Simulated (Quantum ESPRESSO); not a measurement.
## MgO (Periclase): what a setting does to the phonons

Which settings are enough for the phonons of MgO (Periclase)?

Program: Quantum ESPRESSO 7.5. Level of theory: DFT LDA, scalar-relativistic, plane waves, PseudoDojo norm-conserving pseudopotentials. Results are calculated unless marked as measured.

**Measured values to reproduce.**

For MgO, rock-salt (unstrained reference value), “Band gap bowing in NixMg1−xO” (2016, pmc:4977526) quotes earlier work: lattice constant a (cubic lattice constant, quoted from earlier experiment) 4.212 Å [literature experimental value used as input for Vegard's law in the calculations; sample …].

For MgO, rocksalt (wedged single crystal slab, 295 K), “Infrared Optical Properties of Ferropericlase (Mg1-xFexO): Experiment and Theory” (2007, arxiv:0704.2267) gives, by infrared reflectance, oscillator fit: ε∞ (high-frequency dielectric constant) 2.95 ± 0.1; infrared mode (TO phonon at Gamma (T1u)) 396.5 cm⁻¹.

Report form: the programs' logs are mostly left out.

The database entry behind the starting cell differs from later determinations by our own check (about 0.1 % long), so it need not match the best structure at ambient conditions.

### Step 1. The starting structure

It takes space group Fm-3m (No. 225, cubic). Conventional cell: a = 4.217 Å, b = 4.217 Å, c = 4.217 Å, α = 90.00°, β = 90.00°, γ = 90.00°. Mg has 6 O at 2.11 Å nearest. Nearest to O lie 6 Mg at 2.11 Å. Farther neighbours and most contacts between anions are not listed.

### Step 2. A probe with smearing

A cheap run with smearing and empty bands tells whether the crystal has a gap, which decides between fixed occupations and smearing later on.

Input file probe.in:

```
&control
   calculation = 'scf'
   prefix = 'x'
   outdir = './tmp'
   pseudo_dir = './pseudo'
   tprnfor = .true.
   tstress = .true.
   verbosity = 'high'
/
&system
   ibrav = 0
   nat = 2
   ntyp = 2
   ecutwfc = 84.0
   occupations = 'smearing'
   smearing = 'gaussian'
   degauss = 0.01
/
&electrons
   conv_thr = 1.0d-07
   mixing_beta = 0.7
   electron_maxstep = 100
/
ATOMIC_SPECIES
 Mg     24.3050  Mg.upf
 O      15.9990  O.upf
CELL_PARAMETERS angstrom
    -2.108500000    0.000000000    2.108500000
     0.000000000    2.108500000    2.108500000
    -2.108500000    2.108500000    0.000000000
ATOMIC_POSITIONS crystal
 Mg     0.000000000   0.000000000   0.000000000
 O      0.500000000   0.500000000   0.500000000
K_POINTS automatic
 8 8 8 0 0 0
```

Started as:

```sh
$ OMP_NUM_THREADS=1 mpirun -n 4 pw.x -nk 4 -in probe.in > probe.out
```

The job ended after 4.4 s (4 MPI ranks of Arm Neoverse N1, shared host).

Read from the output:

| Quantity | Value |
| --- | --- |
| volume per atom | 9.374 Å³ |
| pressure | -6.528 GPa |
| gap on the k-mesh | 4.655 eV |

A gap of 4.7 eV opens on this mesh, so the crystal is taken as an insulator; the start stands at -6.5 GPa.

### Step 3. Relaxation

The harmonic expansion starts where the forces on the atoms vanish, and stress shifts the frequencies, so cell and atoms are relaxed with tight thresholds.

Input file relax.in:

```
&control
   calculation = 'vc-relax'
   prefix = 'x'
   outdir = './tmp'
   pseudo_dir = './pseudo'
   tprnfor = .true.
   tstress = .true.
   forc_conv_thr = 2.0d-05
   etot_conv_thr = 1.0d-07
   nstep = 40
/
&system
   ibrav = 0
   nat = 2
   ntyp = 2
   ecutwfc = 84.0
   occupations = 'fixed'
   nbnd = 10
/
&electrons
   conv_thr = 1.0d-11
   mixing_beta = 0.7
   electron_maxstep = 100
/
&ions
/
&cell
   press_conv_thr = 0.2
/
ATOMIC_SPECIES
 Mg     24.3050  Mg.upf
 O      15.9990  O.upf
CELL_PARAMETERS angstrom
    -2.108500000    0.000000000    2.108500000
     0.000000000    2.108500000    2.108500000
    -2.108500000    2.108500000    0.000000000
ATOMIC_POSITIONS crystal
 Mg     0.000000000   0.000000000   0.000000000
 O      0.500000000   0.500000000   0.500000000
K_POINTS automatic
 10 10 10 0 0 0
```

Started as:

```sh
$ OMP_NUM_THREADS=1 mpirun -n 4 pw.x -nk 4 -in relax.in > relax.out
```

Elapsed: 31 s, on 4 MPI ranks; 2 min of CPU time.

The steps of the relaxation:

```tsv
step	energy less that of the first step (eV)	largest force (eV/Å)	pressure (GPa)	volume (Å³)
1	0.0000	0.0000	-6.49	18.75
2	-0.0151	0.0000	-1.26	18.13
3	-0.0157	0.0000	0.08	17.99
4	-0.0157	0.0000	0.00	18.00
5	-0.0157	0.0000	0.00	18.00
6	-0.0155	0.0000	-0.05	18.00
```

```tsv
conventional cell, symmetrised	before	after	change
a (Å)	4.217	4.160	-1.3 %
b (Å)	4.217	4.160	-1.3 %
c (Å)	4.217	4.160	-1.3 %
volume (Å³/atom)	9.37	9.00	-4.0 %
```

Final coordinates:

```
Mg O
1.0
    -2.08009    0.00000    2.08009
     0.00000    2.08009    2.08009
    -2.08009    2.08009    0.00000
Mg O
1 1
Cartesian
  0.0000 0.0000 0.0000
  -2.0801 2.0801 2.0801
```

The last row of the table of steps is pw.x's closing run on a basis chosen anew for the final cell, so its energy can jump.

Numbers from this step:

```yaml
volume_per_atom: 9.000 Å³
pressure: -0.04600 GPa
gap_on_the_k_mesh: 5.063 eV
```

The volume changes by -4.0 % from the cell with which this run began.

### Step 4. Ground state

Perturbation theory inherits every error of the wavefunctions, so the threshold is set near the limit of the arithmetic. With a gap, occupations are fixed, which also allows the response to an electric field.

Input file scf.in:

```
&control
   calculation = 'scf'
   prefix = 'x'
   outdir = './tmp'
   pseudo_dir = './pseudo'
   tprnfor = .true.
   tstress = .true.
/
&system
   ibrav = 0
   nat = 2
   ntyp = 2
   ecutwfc = 84.0
   occupations = 'fixed'
   nbnd = 10
/
&electrons
   conv_thr = 1.0d-12
   mixing_beta = 0.7
   electron_maxstep = 100
/
ATOMIC_SPECIES
 Mg     24.3050  Mg.upf
 O      15.9990  O.upf
CELL_PARAMETERS angstrom
    -2.080091125    0.000000000    2.080091125
     0.000000000    2.080091125    2.080091125
    -2.080091125    2.080091125    0.000000000
ATOMIC_POSITIONS crystal
 Mg     0.000000000   0.000000000   0.000000000
 O      0.500000000   0.500000000   0.500000000
K_POINTS automatic
 12 12 12 0 0 0
```

Started as:

```sh
$ OMP_NUM_THREADS=1 mpirun -n 4 pw.x -nk 4 -in scf.in > scf.out
```

Wall time 15 s (4 MPI ranks); 58 s of CPU time.

The cell stands at -0.046 GPa, close enough for phonons.

### Step 5. Linear response at Γ

At q = 0 one unit cell holds all displacements; symmetry groups them into irreducible representations that are solved one by one. The response to a field gives ε∞ and the Born charges, which polar modes need.

Input file ph.in:

```
phonons
&inputph
   prefix = 'x'
   outdir = './tmp'
   fildyn = 'g.dyn'
   tr2_ph = 1.0d-18
   epsil = .true.
/
0.000000000000 0.000000000000 0.000000000000
```

Started as:

```sh
$ OMP_NUM_THREADS=1 mpirun -n 4 ph.x -nk 4 -in ph.in > ph.out
```

The job ended after 3.4 min (4 MPI ranks; 13 min of CPU time).

Numbers from this step:

* miss of the charge sum rule: 2.70e-4 e
* largest acoustic frequency at the zone centre before the sum rule: 3.47 cm⁻¹
* highest optical zone-centre mode (no LO-TO term): 409.3 cm⁻¹
* lowest optical zone-centre mode: 409.3 cm⁻¹
* mean high-frequency dielectric constant: 3.171
* largest Born charge in size (third of the trace): 1.972 e

Born charge (rows field, columns displacement), before the sum rule (e), principal values of the symmetric part by kind of site:

```tsv
atom	atoms with these values	low	middle	high	mean
Mg1	1	1.97	1.97	1.97	1.97
O2	1	-1.97	-1.97	-1.97	-1.97
```

In full for Mg1:

```
1.97 0.00 0.00
0.00 1.97 0.00
0.00 0.00 1.97
```

High-frequency dielectric tensor:

```
3.17 0.00 0.00
0.00 3.17 0.00
0.00 0.00 3.17
```

The acoustic modes at Γ come out as far as 3.5 cm⁻¹ from zero, where they should vanish, a small numerical error; the Born charges miss their sum rule by 2.7e-4 e, which is good.

### Step 6. Zone-centre analysis

A rigid shift of the crystal must cost nothing, but grids and finite bases break this; the acoustic sum rule is imposed before the matrix is diagonalised again. With Born charges the intensities follow, and the static dielectric tensor.

Input file dynmat.in:

```
&input
   fildyn = 'g.dyn'
   asr = 'simple'
   fileig = 'dynmat.eig'
   lperm = .true.
/
```

Started as:

```sh
$ dynmat.x -in dynmat.in > dynmat.out
```

Run time: 0.48 s. Hardware: 1 thread.

Read from the output:

```
mean static dielectric constant : 9.748
```

Unit eigenvectors of the mass-weighted matrix after the sum rule; no LO-TO term. Modes at Γ, with each element's share of the kinetic energy:

```tsv
mode	frequency (cm⁻¹)	symmetry	Mg %	O %
1	0.0	acoustic	60	40
2	0.0	acoustic	60	40
3	0.0	acoustic	60	40
4	409.3	T1u	40	60
5	409.3	T1u	40	60
6	409.3	T1u	40	60
```

Displacements in mode 6 (409.3 cm⁻¹), the largest set to 1:
```
Mg1  0.00  0.00 -0.66
O2   0.00  0.00  1.00
```

Degenerate modes summed, no LO-TO term. Infrared lines, with heights relative to the strongest:

```tsv
position (cm⁻¹)	lines merged	label	IR intensity, relative
409	3	T1u	100
```

Static dielectric tensor (ions relaxed, fixed cell):

```
9.75 0.00 0.00
0.00 9.75 0.00
0.00 0.00 9.75
```

The rule moves no optical mode by more than 0.1 cm⁻¹.

### Step 7. The LO-TO splitting (1 0 0)

A longitudinal polar mode sets up a macroscopic field that stiffens it; the term hangs on the direction from which q goes to zero.

Input file dynmat.in:

```
&input
   fildyn = 'g.dyn'
   asr = 'simple'
   fileig = 'dynmat.eig'
   q(1) = 1.0
   q(2) = 0.0
   q(3) = 0.0
/
```

Started as:

```sh
$ dynmat.x -in dynmat.in > dynmat.out
```

The job ended after 0.48 s (1 thread).

Numbers from this step:

| Item | Value |
| --- | --- |
| highest mode moved by the LO-TO term | 717.5 cm⁻¹ |

Zone-centre frequencies as printed; negative means imaginary. Modes:

```tsv
mode	frequency (cm⁻¹)
1	0
2	0
3	0
4	409.3
5	409.3
6	717.5
```

The field moves one mode, from 409 to 718 cm⁻¹; the others stay.

### Step 8. Ground state, cutoff 29 Ry

Energy, stress and frequencies converge at unlike rates, so the cutoff is scanned on the frequencies themselves.

scf.in, as its differences from that of step 4:

```diff
@@ -12,3 +12,3 @@
    ntyp = 2
-   ecutwfc = 84.0
+   ecutwfc = 29.0
    occupations = 'fixed'
```

Started as:

```sh
$ OMP_NUM_THREADS=1 mpirun -n 4 pw.x -nk 4 -in scf.in > scf.out
```

Run time: 1.8 s. Hardware: 4 MPI ranks; 6.8 s of CPU time.

### Step 9. Linear response at Γ, cutoff 29 Ry

It starts from a fresh copy of the ground state of step 8.

ph.in, as its differences from that of step 5:

```diff
@@ -4,3 +4,3 @@
    outdir = './tmp'
-   fildyn = 'g.dyn'
+   fildyn = 's.dyn'
    tr2_ph = 1.0d-18
```

Started as:

```sh
$ OMP_NUM_THREADS=1 mpirun -n 4 ph.x -nk 4 -in ph.in > ph.out
```

Elapsed: 20 s, on 4 MPI ranks; 78 s of CPU time.

### Step 10. Self-consistent run for the response, cutoff 42 Ry

scf.in, as its differences from that of step 8:

```diff
@@ -12,3 +12,3 @@
    ntyp = 2
-   ecutwfc = 29.0
+   ecutwfc = 42.0
    occupations = 'fixed'
```

Started as:

```sh
$ OMP_NUM_THREADS=1 mpirun -n 4 pw.x -nk 4 -in scf.in > scf.out
```

Run time: 3.2 s. Hardware: 4 MPI ranks.

### Step 11. Zone-centre response, cutoff 42 Ry

It starts from a fresh copy of the ground state of step 10.

ph.in is that of step 9.

Started as:

```sh
$ OMP_NUM_THREADS=1 mpirun -n 4 ph.x -nk 4 -in ph.in > ph.out
```

Elapsed: 54 s, on 4 MPI ranks.

### Step 12. Self-consistent run for the response, cutoff 55 Ry

scf.in, as its differences from that of step 10:

```diff
@@ -12,3 +12,3 @@
    ntyp = 2
-   ecutwfc = 42.0
+   ecutwfc = 55.0
    occupations = 'fixed'
```

Started as:

```sh
$ OMP_NUM_THREADS=1 mpirun -n 4 pw.x -nk 4 -in scf.in > scf.out
```

The job ended after 5.7 s (4 MPI ranks).

### Step 13. Linear response at Γ, cutoff 55 Ry

It starts from a fresh copy of the ground state of step 12.

ph.in is that of step 11.

Started as:

```sh
$ OMP_NUM_THREADS=1 mpirun -n 4 ph.x -nk 4 -in ph.in > ph.out
```

The job ended after 1.7 min (4 MPI ranks).

### Step 14. Self-consistent run for the response, cutoff 67 Ry

scf.in, as its differences from that of step 12:

```diff
@@ -12,3 +12,3 @@
    ntyp = 2
-   ecutwfc = 55.0
+   ecutwfc = 67.0
    occupations = 'fixed'
```

Started as:

```sh
$ OMP_NUM_THREADS=1 mpirun -n 4 pw.x -nk 4 -in scf.in > scf.out
```

Wall time 8.1 s (4 MPI ranks); 32 s of CPU time.

### Step 15. Linear response at Γ, cutoff 67 Ry

It starts from a fresh copy of the ground state of step 14.

ph.in is that of step 13.

Started as:

```sh
$ OMP_NUM_THREADS=1 mpirun -n 4 ph.x -nk 4 -in ph.in > ph.out
```

Wall time 2.1 min (4 MPI ranks); 8.4 min of CPU time.

The highest optical mode without the LO-TO term lies at 401.7 cm⁻¹, -52.0 from the run before.

### Step 16. Linear response at Γ, cutoff 84 Ry

It starts from a fresh copy of the ground state of step 4.

ph.in is that of step 15.

It took 4.1 min on 4 MPI ranks; 16 min of CPU time.

The highest optical mode without the LO-TO term lies at 409.3 cm⁻¹, +7.5 from the run before.

### Step 17. Self-consistent run for the response, cutoff 105 Ry

scf.in, as its differences from that of step 14:

```diff
@@ -12,3 +12,3 @@
    ntyp = 2
-   ecutwfc = 67.0
+   ecutwfc = 105.0
    occupations = 'fixed'
```

Started as:

```sh
$ OMP_NUM_THREADS=1 mpirun -n 4 pw.x -nk 4 -in scf.in > scf.out
```

Wall time 19 s (4 MPI ranks); 77 s of CPU time.

### Step 18. Zone-centre response, cutoff 105 Ry

It starts from a fresh copy of the ground state of step 17.

ph.in is that of step 16.

Started as:

```sh
$ OMP_NUM_THREADS=1 mpirun -n 4 ph.x -nk 4 -in ph.in > ph.out
```

Wall time 4.8 min (4 MPI ranks); 19 min of CPU time.

The highest optical mode without the LO-TO term lies at 409.2 cm⁻¹, -0.1 from the run before.

### Step 19. The series together: ecutwfc

No sum rule. Series, by row:

```tsv
ecutwfc (Ry)	mode 1 (cm⁻¹)	mode 2 (cm⁻¹)	mode 3 (cm⁻¹)	mode 4 (cm⁻¹)	mode 5 (cm⁻¹)	mode 6 (cm⁻¹)	mean ε∞	pressure (GPa)	CPU time (s)
29	41.08	41.08	41.08	691.9	691.9	691.9	3.559	-1270	84.9
42	12.62	12.62	12.62	248.4	248.4	248.4	3.279	-486	226
55	16.97	16.97	16.97	453.8	453.8	453.8	3.176	-104.6	426.4
67	10.22	10.22	10.22	401.7	401.7	401.7	3.172	-13.43	536.1
84	3.47	3.47	3.47	409.3	409.3	409.3	3.171	-0.05	1048
105	1.56	1.56	1.56	409.2	409.2	409.2	3.171	0.02	1222
```

Shifts of the modes along the series. Frequency less that of the tightest run, optical mode 1 against ecutwfc:

```tsv
ecutwfc (Ry)	frequency less that of the tightest run, optical mode 1 (cm⁻¹)
29.0	283
42.0	-161
55.0	44.6
67.0	-7.44
84.0	0.09
105.0	0
```

The loosest runs are far off; in its optical modes the run next to the reference lies 0.09 cm⁻¹ from it.

### Step 20. Ground state, k mesh 2×2×2

scf.in, as its differences from that of step 17:

```diff
@@ -12,3 +12,3 @@
    ntyp = 2
-   ecutwfc = 105.0
+   ecutwfc = 84.0
    occupations = 'fixed'
@@ -32,2 +32,2 @@
 K_POINTS automatic
- 12 12 12 0 0 0
+ 2 2 2 0 0 0
```

Started as:

```sh
$ OMP_NUM_THREADS=1 mpirun -n 4 pw.x -nk 2 -in scf.in > scf.out
```

Run time: 1.6 s. Hardware: 4 MPI ranks.

### Step 21. Zone-centre response, k mesh 2×2×2

The response is a sum over the zone, so the k mesh is scanned at a fixed cell.

It starts from a fresh copy of the ground state of step 20.

ph.in is that of step 18.

Started as:

```sh
$ OMP_NUM_THREADS=1 mpirun -n 4 ph.x -nk 2 -in ph.in > ph.out
```

Run time: 16 s. Hardware: 4 MPI ranks.

### Step 22. Self-consistent run for the response, k mesh 3×3×3

scf.in, as its differences from that of step 20:

```diff
@@ -32,2 +32,2 @@
 K_POINTS automatic
- 2 2 2 0 0 0
+ 3 3 3 0 0 0
```

Started as:

```sh
$ OMP_NUM_THREADS=1 mpirun -n 4 pw.x -nk 4 -in scf.in > scf.out
```

The job ended after 1.7 s (4 MPI ranks).

### Step 23. Linear response at Γ, k mesh 3×3×3

It starts from a fresh copy of the ground state of step 22.

ph.in is that of step 21.

Started as:

```sh
$ OMP_NUM_THREADS=1 mpirun -n 4 ph.x -nk 4 -in ph.in > ph.out
```

Wall time 15 s (4 MPI ranks).

### Step 24. Self-consistent run for the response, k mesh 4×4×4

scf.in, as its differences from that of step 22:

```diff
@@ -32,2 +32,2 @@
 K_POINTS automatic
- 3 3 3 0 0 0
+ 4 4 4 0 0 0
```

Started as:

```sh
$ OMP_NUM_THREADS=1 mpirun -n 4 pw.x -nk 4 -in scf.in > scf.out
```

Elapsed: 2.3 s, on 4 MPI ranks; 8.8 s of CPU time.

### Step 25. Zone-centre response, k mesh 4×4×4

It starts from a fresh copy of the ground state of step 24.

ph.in is that of step 23.

Started as:

```sh
$ OMP_NUM_THREADS=1 mpirun -n 4 ph.x -nk 4 -in ph.in > ph.out
```

Run time: 25 s. Hardware: 4 MPI ranks.

### Step 26. Ground state, k mesh 6×6×6

scf.in, as its differences from that of step 24:

```diff
@@ -32,2 +32,2 @@
 K_POINTS automatic
- 4 4 4 0 0 0
+ 6 6 6 0 0 0
```

Started as:

```sh
$ OMP_NUM_THREADS=1 mpirun -n 4 pw.x -nk 4 -in scf.in > scf.out
```

It took 3.4 s on 4 MPI ranks.

### Step 27. Zone-centre response, k mesh 6×6×6

It starts from a fresh copy of the ground state of step 26.

ph.in is that of step 25.

Started as:

```sh
$ OMP_NUM_THREADS=1 mpirun -n 4 ph.x -nk 4 -in ph.in > ph.out
```

Elapsed: 47 s, on 4 MPI ranks.

### Step 28. Self-consistent run for the response, k mesh 8×8×8

scf.in, as its differences from that of step 26:

```diff
@@ -32,2 +32,2 @@
 K_POINTS automatic
- 6 6 6 0 0 0
+ 8 8 8 0 0 0
```

Started as:

```sh
$ OMP_NUM_THREADS=1 mpirun -n 4 pw.x -nk 4 -in scf.in > scf.out
```

It took 5.9 s on 4 MPI ranks; 23 s of CPU time.

### Step 29. Zone-centre response, k mesh 8×8×8

It starts from a fresh copy of the ground state of step 28.

ph.in is that of step 27.

Started as:

```sh
$ OMP_NUM_THREADS=1 mpirun -n 4 ph.x -nk 4 -in ph.in > ph.out
```

Run time: 87 s. Hardware: 4 MPI ranks; 5.8 min of CPU time.

### Step 30. Zone-centre response, k mesh 12×12×12

It starts from a fresh copy of the ground state of step 4.

ph.in is that of step 29.

Elapsed: 3.4 min, on 4 MPI ranks; 13 min of CPU time.

The highest optical mode without the LO-TO term lies at 409.3 cm⁻¹, +0.0 from the run before.

### Step 31. Ground state, k mesh 16×16×16

scf.in, as its differences from that of step 28:

```diff
@@ -32,2 +32,2 @@
 K_POINTS automatic
- 8 8 8 0 0 0
+ 16 16 16 0 0 0
```

Started as:

```sh
$ OMP_NUM_THREADS=1 mpirun -n 4 pw.x -nk 4 -in scf.in > scf.out
```

Wall time 24 s (4 MPI ranks); 94 s of CPU time.

### Step 32. Zone-centre response, k mesh 16×16×16

It starts from a fresh copy of the ground state of step 31.

ph.in is that of step 30.

Started as:

```sh
$ OMP_NUM_THREADS=1 mpirun -n 4 ph.x -nk 4 -in ph.in > ph.out
```

Run time: 6.8 min. Hardware: 4 MPI ranks; 27 min of CPU time.

The highest optical mode without the LO-TO term lies at 409.3 cm⁻¹, -0.0 from the run before.

### Step 33. The series together: k divisions

No sum rule. Series, by row:

```tsv
k divisions (longest)	mode 1 (cm⁻¹)	mode 2 (cm⁻¹)	mode 3 (cm⁻¹)	mode 4 (cm⁻¹)	mode 5 (cm⁻¹)	mode 6 (cm⁻¹)	mean ε∞	pressure (GPa)	CPU time (s)
2	2.42	2.42	2.42	374.2	374.2	374.2	6.043	4.86	71.1
3	3.31	3.31	3.31	404	404	404	3.798	0.46	66.6
4	2.93	2.93	2.93	408.3	408.3	408.3	3.347	0	110.2
6	3.34	3.34	3.34	409.2	409.2	409.2	3.184	-0.05	199.7
8	3.34	3.34	3.34	409.3	409.3	409.3	3.171	-0.05	369.1
12	3.47	3.47	3.47	409.3	409.3	409.3	3.171	-0.05	865.8
16	3.35	3.35	3.35	409.3	409.3	409.3	3.172	-0.05	1734
```

Shifts of the modes along the series. Frequency less that of the tightest run, optical mode 1 against k divisions:

```tsv
k divisions	frequency less that of the tightest run, optical mode 1 (cm⁻¹)
2.00	-35.0
3.00	-5.3
4.00	-0.93
6.00	-0.02
8.00	0
12.00	0.01
16.00	0
```

The optical modes lie up to 35.0 cm⁻¹ from the reference run of the series, and 0.01 cm⁻¹ in the run next to it. These are the frequencies of ph.x before the sum rule.

### Step 34. Ground state, ecutrho 336 Ry

scf.in, as its differences from that of step 31:

```diff
@@ -32,2 +32,2 @@
 K_POINTS automatic
- 16 16 16 0 0 0
+ 12 12 12 0 0 0
```

Started as:

```sh
$ OMP_NUM_THREADS=1 mpirun -n 4 pw.x -nk 4 -in scf.in > scf.out
```

Wall time 14 s (4 MPI ranks).

### Step 35. Linear response at Γ, ecutrho 336 Ry

The density cutoff sets the real-space grid. Four times the wave cutoff is exact for the density of norm-conserving files; finer grids help exchange and correlation, core corrections and augmentation charges.

It starts from a fresh copy of the ground state of step 34.

ph.in is that of step 32.

Started as:

```sh
$ OMP_NUM_THREADS=1 mpirun -n 4 ph.x -nk 4 -in ph.in > ph.out
```

Wall time 3.4 min (4 MPI ranks); 13 min of CPU time.

The highest optical mode without the LO-TO term lies at 409.3 cm⁻¹.

### Step 36. Ground state, ecutrho 504 Ry

scf.in, as its differences from that of step 34:

```diff
@@ -13,2 +13,3 @@
    ecutwfc = 84.0
+   ecutrho = 504.0
    occupations = 'fixed'
```

Started as:

```sh
$ OMP_NUM_THREADS=1 mpirun -n 4 pw.x -nk 4 -in scf.in > scf.out
```

It took 14 s on 4 MPI ranks.

### Step 37. Zone-centre response, ecutrho 504 Ry

It starts from a fresh copy of the ground state of step 36.

ph.in is that of step 35.

Started as:

```sh
$ OMP_NUM_THREADS=1 mpirun -n 4 ph.x -nk 4 -in ph.in > ph.out
```

Elapsed: 3.4 min, on 4 MPI ranks; 14 min of CPU time.

The highest optical mode without the LO-TO term lies at 409.3 cm⁻¹, -0.0 from the run before.

(Part 1 of 2 ends here.)

[Host names and launcher messages were left out of these logs when they were recorded.]

[Logs are printed without paths, hosts, clocks, repeated set-up lines and the standing remarks that a program may print on its own settings, such as how far it seeks lower states.]

[Hosts, paths, dates, database ids (printed as entryN), source tags and the programs' standing remarks are cut or masked in the printed files.]
